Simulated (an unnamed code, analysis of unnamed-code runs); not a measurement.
# Does V_P go to the (001) surface of CaCd2P2?

Question: does neutral V_P prefer the (001) surface of CaCd2P2 or the inside, and by how much? The same defect is put at one site in each of several layers from the top towards the middle of one slab. Model: a cell of 40 host atoms with 1 P taken out.

Method: plane-wave PAW DFT, PBEsol; a slab with vacuum, neutral defects, in the unnamed code.

**1. The starting structure**

The cell holds 39 atoms: 8 Ca, 16 Cd and 15 P. Cell: a = 8.585 Å, b = 8.585 Å, c = 25.000 Å, α = 90.0°, β = 90.0°, γ = 120.0°. It derives from CaCd2P2 (space group P-3m1), repeated 2×2×1. Vacuum lies along c. Nearest the centre at fractional (0.333, 0.166, 0.707): Cd6 at 2.53 Å, Cd15 at 2.53 Å, Cd25 at 2.53 Å, Ca31 at 3.03 Å, Ca21 at 3.03 Å, Ca2 at 3.03 Å, P9 at 4.19 Å, P28 at 4.19 Å.

As a file:

```xyz
39
Lattice="8.5846 0.0000 0.0000 -4.2923 7.4345 0.0000 0.0000 0.0000 25.0000" Properties=species:S:1:pos:R:3
Ca   -0.0008   -0.0076    9.0791
Ca   -0.0012   -0.0060   15.9352
Cd    2.1466    1.2271    6.8090
Cd   -0.0016    2.4690   11.5487
Cd    2.1456    1.2322   13.4739
Cd   -0.0028    2.4743   18.2040
P     0.0015    2.4682    7.3367
P     2.1447    1.2313   10.7146
P    -0.0020    2.4719   14.3027
Ca   -2.1458    3.7081    9.0802
Ca   -2.1493    3.7143   15.9367
Cd   -0.0018    4.9463    6.8075
Cd   -2.1477    6.1889   11.5418
Cd   -0.0016    4.9507   13.4705
Cd   -2.1492    6.1915   18.2086
P    -2.1476    6.1842    7.3403
P    -0.0010    4.9480   10.7158
P    -2.1472    6.1888   14.3011
P    -0.0029    4.9526   17.6754
Ca    4.2924   -0.0094    9.0791
Ca    4.2899   -0.0057   15.9383
Cd    6.4399    1.2287    6.8113
Cd    4.2907    2.4683   11.5472
Cd    6.4371    1.2318   13.4735
Cd    4.2910    2.4726   18.2056
P     4.2927    2.4670    7.3361
P     6.4372    1.2308   10.7147
P     4.2918    2.4727   14.3020
P     6.4365    1.2335   17.6787
Ca    2.1442    3.7064    9.0789
Ca    2.1448    3.7129   15.9372
Cd    4.2904    4.9458    6.8125
Cd    2.1461    6.1873   11.5430
Cd    4.2922    4.9507   13.4684
Cd    2.1443    6.1901   18.2076
P     2.1444    6.1848    7.3403
P     4.2916    4.9469   10.7139
P     2.1454    6.1890   14.3010
P     4.2906    4.9511   17.6802
```

The cell's shortest repeat is 8.6 Å.

**2. The clean slab**

The slab is cut stoichiometric, symmetric and without a dipole, at the in-plane lattice of the database's bulk structure, and all its atoms relax. Miller indices refer to pymatgen's conventional standard cell, whose axes can be ordered otherwise than in the space-group symbol.

The input, slab/input.yaml:

```yaml
crystal:
  lattice:
    - [4.292307, 0.0, 0.0]
    - [-2.146153, 3.717247, 0.0]
    - [0.0, 0.0, 25.0]
  atoms:
    - { symbol: Ca, position: [0.0, 0.0, 0.358891] }
    - { symbol: Ca, position: [0.0, 0.0, 0.641109] }
    - { symbol: Cd, position: [0.6666667, 0.3333333, 0.256758] }
    - { symbol: Cd, position: [0.3333333, 0.6666667, 0.461024] }
    - { symbol: Cd, position: [0.6666667, 0.3333333, 0.538976] }
    - { symbol: Cd, position: [0.3333333, 0.6666667, 0.743242] }
    - { symbol: P, position: [0.3333333, 0.6666667, 0.2910098] }
    - { symbol: P, position: [0.6666667, 0.3333333, 0.4267723] }
    - { symbol: P, position: [0.3333333, 0.6666667, 0.5732277] }
    - { symbol: P, position: [0.6666667, 0.3333333, 0.7089902] }
basis:
  ecutwfc: 420
  xc_grid: 2
hamiltonian:
  xc: pbesol
kpoints:
  mp_grid: { grid: [4, 4, 1] }
scf:
  occupations: { method: fermi_dirac, width: 0.01 }
  max_iter: 80
relax:
  f_tol: 0.01
  max_steps: 100
  random_displacement: { amplitude: 0.03, seed: 2679 }
output:
  forces: true
  eigenvalues: true
```

On the command line:

```
dft run input.yaml --threads 8 --pin off --max-ram 18841MiB --backend cpu --events-out ev --progress --plain --runs-dir out
```

Numbers of over 12 decimals in the logs are rounded to 6 here.

What it wrote:

```text
[... repeated set-up lines and file paths are left out, and long positions are rounded to six places ...]
The last accepted step is kept in <dir> (removed where the run ends without a failure and the disk answers)
Engine: dft, aarch64-unknown-linux-gnu
Pseudopotentials: kind: paw
Pseudopotential: Ca, paw, valence charge 10, recommended cutoff 420 eV (normal), Ca.paw
Pseudopotential: Cd, paw, valence charge 20, recommended cutoff 420 eV (normal), Cd.paw
Pseudopotential: P, paw, valence charge 5, recommended cutoff 420 eV (normal), P.paw
Functional definition: PBEsol
  exchange = pbesol_x
  correlation = pbesol_c
Crystal: 10 atoms, lattice volume = 398.889 Å³
Basis set: ecut = 420 eV, 7745 PW (Γ), exchange–correlation on 60×60×360 points (8 copies of the dense FFT grid, shifted against one another)
Bands: 72, of which v1, the nominal top of the filled ones, is band 60 counted from 1 (59 counted from 0)
Symmetry: 1 space group operations
k-points: 10 of 16 (time reversal used)
Non-local potential: Ca, projectors of the file, l = 0: 3, l = 1: 2, l = 2: 2
Non-local potential: Cd, projectors of the file, l = 0: 3, l = 1: 2, l = 2: 2, l = 3: 1
Non-local potential: P, projectors of the file, l = 0: 2, l = 1: 2, l = 2: 2
PAW form: soft (Blöchl's): semilocal exchange-correlation on the pseudo side does not see the compensation charge
PAW frozen core: Ca, regenerated for the run's functional, and the local potential with it (the file was generated under x = pbe(κ = 0.804, μ = 0.219515), c = pbe(β = 0.066725))
PAW frozen core: Cd, regenerated for the run's functional, and the local potential with it (the file was generated under x = pbe(κ = 0.804, μ = 0.219515), c = pbe(β = 0.066725))
PAW frozen core: P, regenerated for the run's functional, and the local potential with it (the file was generated under x = pbe(κ = 0.804, μ = 0.219515), c = pbe(β = 0.066725))
PAW one-centre angular grid: Ca, 110 points (default); XC on 64 Gauss nodes
PAW one-centre angular grid: Cd, 590 points (default); XC on 64 Gauss nodes
PAW one-centre angular grid: P, 110 points (default); XC on 64 Gauss nodes
Initial density: superposition of atomic densities (neutral atoms: chi_scale 0, normalization atom), corrected by the library's trained network
Initial wavefunctions: pseudopotential atomic-orbital guess
Functional: x = pbesol(κ = 0.804, μ = 0.123457), c = pbesol(β = 0.046)
SCF iter   1: F=—  HF=-39288.293162 eV  |F-HF|=—  |Δ(HF+E_count)|=         —  Δρ=3.60e-3  dr2=8.08e-2  ethr=1.77e-3  ⟨swp⟩=14.7  Hψ=4124  notcnv=0  defer=4
[...]
relax step   1: F+E_penalty+E_count = -39288.27366807 eV  Δ(F+E_penalty+E_count) = +0.000e0 eV  max|allowed force component| = 8.683e-1 eV/Å  Δτ_max = 0.0000 Å  (8 SCF iters, dr2 threshold 2.50e-6 eV, accepted)
[...]
relax step   2: F+E_penalty+E_count = -39288.51920894 eV  Δ(F+E_penalty+E_count) = -2.455e-1 eV  max|allowed force component| = 2.309e-1 eV/Å  Δτ_max = 0.1946 Å  (5 SCF iters, dr2 threshold 4.71e-5 eV, accepted)
[...]
relax step   5: F+E_penalty+E_count = -39288.57025009 eV  Δ(F+E_penalty+E_count) = -8.666e-9 eV  max|allowed force component| = 3.703e-3 eV/Å  Δτ_max = 0.0000 Å  (3 SCF iters, accepted)
SCF converged after 3 iterations
Free energy (F): -39288.570250 eV
Harris-Foulkes:  -39288.570250 eV  (|F-HF|=5.67e-8)
Internal energy: -39288.570250 eV  (E = F + TS)
E sigma→0 (E₀):  -39288.570250 eV
Fermi energy:    3.908075 eV
--- Per-component energies (eV) ---
  E_band       = -2829.024062
  E_kinetic    = 2853.872593
  E_local      = -86618.325398  (includes V_loc(G=0)·N_el)
  E_nonlocal   = 408.120085
  E_hartree    = 42154.393959
  E_xc         = -1218.548114
  E_vxc        = -1468.939936  (∫ρ·V_xc dr)
  E_paw        = -19941.722891  (= ΣΔE_a)
  E_vpaw       = -2312.554225  (= ΣTr[D̂ρ^β])
  E_aug_tail   = 0.000047  (compensation charges beyond the density's cutoff)
  E_ewald      = 23071.849657
  E_core_change = 1.789812  (= ΣΔE_core)
  E_smearing   = -0.000000  (= −TS)
  E_closure    = -0.000000  (closes the sum)
  Σ components = -39288.570250   (vs F -39288.570250, Δ=0.00e0)
--- Forces (eV/Å), atoms counted from 1 ---
  atom   1  Ca    -0.00033482    -0.00043059    -0.00214995
  atom   2  Ca     0.00024344     0.00011630     0.00239066
  atom   3  Cd    -0.00045163    -0.00050020     0.00368419
  atom   4  Cd    -0.00013140     0.00001776     0.00007197
  atom   5  Cd     0.00022412     0.00017056     0.00007053
  atom   6  Cd     0.00032470    -0.00023603    -0.00370219
  atom   7  P     -0.00034037     0.00023375    -0.00211569
  atom   8  P     -0.00016955    -0.00002177    -0.00270650
  atom   9  P      0.00018588     0.00024669     0.00231238
  atom  10  P      0.00044967     0.00040504     0.00215276
  max |Σ_I F_I| component: 8.16e-6 eV/Å
--- Band table (eV; the first three rows and the last of 10) ---
  k-point 0: bands = ["-99.0375", "-99.0361", "-98.9456", "-98.9453", [... 64 left out ...] "6.1972", "6.2879", "6.7888", "7.3864"]
  k-point 1: bands = ["-99.0373", "-99.0363", "-98.9456", "-98.9453", [... 64 left out ...] "7.1390", "7.3050", "7.3306", "7.3761"]
  [... further k-points left out ...]
--- Relaxed structure (5 steps of the walk, 5 accepted, 0 SCFs on fresh bases) ---
  F+E_penalty+E_count = -39288.57025009 eV   max|allowed force component| = 3.703e-3 eV/Å
  atoms:
    - { symbol: Ca, position: [-0.000834, -0.001791, 0.363564] }
    - { symbol: Ca, position: [-0.001717, -0.002183, 0.637095] }
    - { symbol: Cd, position: [0.665930, 0.331574, 0.272984] }
    - { symbol: Cd, position: [0.332277, 0.664754, 0.462053] }
    - { symbol: Cd, position: [0.665118, 0.331200, 0.538607] }
    - { symbol: Cd, position: [0.331536, 0.664479, 0.727675] }
    - { symbol: P, position: [0.332574, 0.664886, 0.294871] }
    - { symbol: P, position: [0.665668, 0.331449, 0.428460] }
    - { symbol: P, position: [0.331734, 0.664512, 0.572201] }
    - { symbol: P, position: [0.664870, 0.331134, 0.705788] }
```

Elapsed: 19 s, on 8 threads of Arm Neoverse V1, shared host; peak memory 1.3 GiB.

Relaxation path:

| step | energy less that of the first step (eV) | largest force component (eV/Å) |
| --- | --- | --- |
| 1 | 0.0000 | 0.8683 |
| 2 | -0.2455 | 0.2309 |
| 3 | -0.2946 | 0.0879 |
| 4 | -0.2966 | 0.0037 |
| 5 | -0.2966 | 0.0037 |

The atoms that moved most (Å, from the sites as typed, ahead of the random displacement, the mean shift of all atoms taken out):

| atom | dx | dy | dz | length |
| --- | --- | --- | --- | --- |
| Cd6 | -0.002 | -0.001 | -0.397 | 0.397 |
| Cd3 | 0.002 | 0.001 | 0.397 | 0.397 |
| Ca2 | -0.001 | -0.001 | -0.109 | 0.109 |
| Ca1 | 0.001 | 0.001 | 0.109 | 0.109 |
| P10 | -0.002 | -0.001 | -0.088 | 0.088 |
| P7 | 0.002 | 0.001 | 0.088 | 0.088 |
| P8 | 0.001 | 0.000 | 0.034 | 0.034 |
| P9 | -0.001 | -0.001 | -0.034 | 0.034 |

With the common shift taken out, atoms move by up to 0.40 Å from the bulk-cut sites, and by up to 0.40 Å along the normal.

On a dense mesh the slab's energy differs by 17 meV an atom, so the supercells take one more k-point along each vector.

**3. Does the supercell reconstruct?**

The clean supercell is relaxed from displaced atoms, since a reconstruction that only the larger cell allows would otherwise be counted to the defect.

The input, pristine.relax/input.yaml:

```yaml
crystal:
  lattice:
    - [8.584614, 0.0, 0.0]
    - [-4.292306, 7.434494, 0.0]
    - [0.0, 0.0, 25.0]
  atoms:
    - { symbol: Ca, position: [-0.00041705, -0.00089539, 0.36356395] }
    - { symbol: Ca, position: [-0.00085833, -0.00109165, 0.63709505] }
    - { symbol: Cd, position: [0.3329651, 0.16578703, 0.27298445] }
    - { symbol: Cd, position: [0.16613854, 0.33237707, 0.4620532] }
[... 30 atom lines left out ...]
    - { symbol: Cd, position: [0.83255891, 0.66560004, 0.53860749] }
    - { symbol: Cd, position: [0.66576787, 0.83223939, 0.72767461] }
    - { symbol: P, position: [0.66628705, 0.83244287, 0.29487092] }
    - { symbol: P, position: [0.83283417, 0.66572459, 0.42846001] }
    - { symbol: P, position: [0.66586712, 0.83225605, 0.57220059] }
    - { symbol: P, position: [0.83243514, 0.66556701, 0.70578807] }
basis:
  ecutwfc: 420
  xc_grid: 2
hamiltonian:
  xc: pbesol
kpoints:
  mp_grid: { grid: [3, 3, 1] }
scf:
  occupations: { method: fermi_dirac, width: 0.01 }
  max_iter: 100
output:
  forces: true
relax:
  f_tol: 0.015
  max_steps: 80
  random_displacement: { amplitude: 0.05, seed: 2688 }
```

What it wrote:

```text
[...]
Crystal: 40 atoms, lattice volume = 1595.557 Å³
Basis set: ecut = 420 eV, 31229 PW (Γ), exchange–correlation on 120×120×360 points (8 copies of the dense FFT grid, shifted against one another)
Bands: 288, of which v1, the nominal top of the filled ones, is band 240 counted from 1 (239 counted from 0)
Symmetry: 1 space group operations
k-points: 5 of 9 (time reversal used)
[...]
SCF iter   1: F=—  HF=-157154.738367 eV  |F-HF|=—  |Δ(HF+E_count)|=         —  Δρ=4.15e-3  dr2=4.21e-1  ethr=1.77e-3  ⟨swp⟩=11.4  Hψ=7644  notcnv=0  defer=106
[...]
SCF iter   8: F=-157154.628614 eV  HF=-157154.628614 eV  |F-HF|=3.66e-7  |Δ(HF+E_count)|=   7.54e-6  Δρ=5.22e-6  dr2=6.68e-7  ethr=1.17e-9  ⟨swp⟩=4.2  Hψ=4266  notcnv=0
SCF 1 converged in 8 iterations: F = -157154.628614 eV  dr2 = 6.68e-7
[...]
- { symbol: Cd, position: [0.166941, 0.832263, 0.461807] }
    - { symbol: Cd, position: [0.333657, 0.665720, 0.538958] }
    - { symbol: Cd, position: [0.166941, 0.832620, 0.728481] }
    - { symbol: P, position: [0.166631, 0.831633, 0.293748] }
    - { symbol: P, position: [0.333546, 0.665356, 0.428769] }
    - { symbol: P, position: [0.166994, 0.832252, 0.572179] }
    - { symbol: P, position: [0.333639, 0.665981, 0.707154] }
    - { symbol: Ca, position: [0.500272, -0.001454, 0.363299] }
    - { symbol: Ca, position: [0.500226, -0.000960, 0.637669] }
[...]
- { symbol: Ca, position: [0.499934, 0.498348, 0.363294] }
    - { symbol: Ca, position: [0.500436, 0.499224, 0.637626] }
    - { symbol: Cd, position: [0.833289, 0.665061, 0.272635] }
    - { symbol: Cd, position: [0.667008, 0.832054, 0.461858] }
    - { symbol: Cd, position: [0.833837, 0.665716, 0.538872] }
    - { symbol: Cd, position: [0.666981, 0.832425, 0.728439] }
    - { symbol: P, position: [0.666635, 0.831713, 0.293750] }
    - { symbol: P, position: [0.833513, 0.665208, 0.428694] }
    - { symbol: P, position: [0.667034, 0.832280, 0.572176] }
    - { symbol: P, position: [0.833676, 0.665779, 0.707346] }
[key lines of the parts left out:]
SCF converged after 4 iterations
Free energy (F): -157154.895945 eV
Fermi energy:    3.884444 eV
```

Elapsed: 2.4 min, on 8 threads; peak memory 8.7 GiB; 18 min of CPU time.

Atoms end at most 0.04 Å from the small cell's positions, so the small cell's structure is at least a local minimum.

(Continued in part 2 of 2.)

[Logs are printed without paths, hosts, clocks, repeated set-up lines and the standing remarks that a program may print on its own settings, such as how far it seeks lower states.]

[Hosts, paths, dates, database ids (printed as entryN), source tags and the programs' standing remarks are cut or masked in the printed files.]

[Maps of the electrostatic potential energy from the unnamed code leave out the sawtooth potential of an applied field or a dipole correction, so their vacuum need not be flat.]
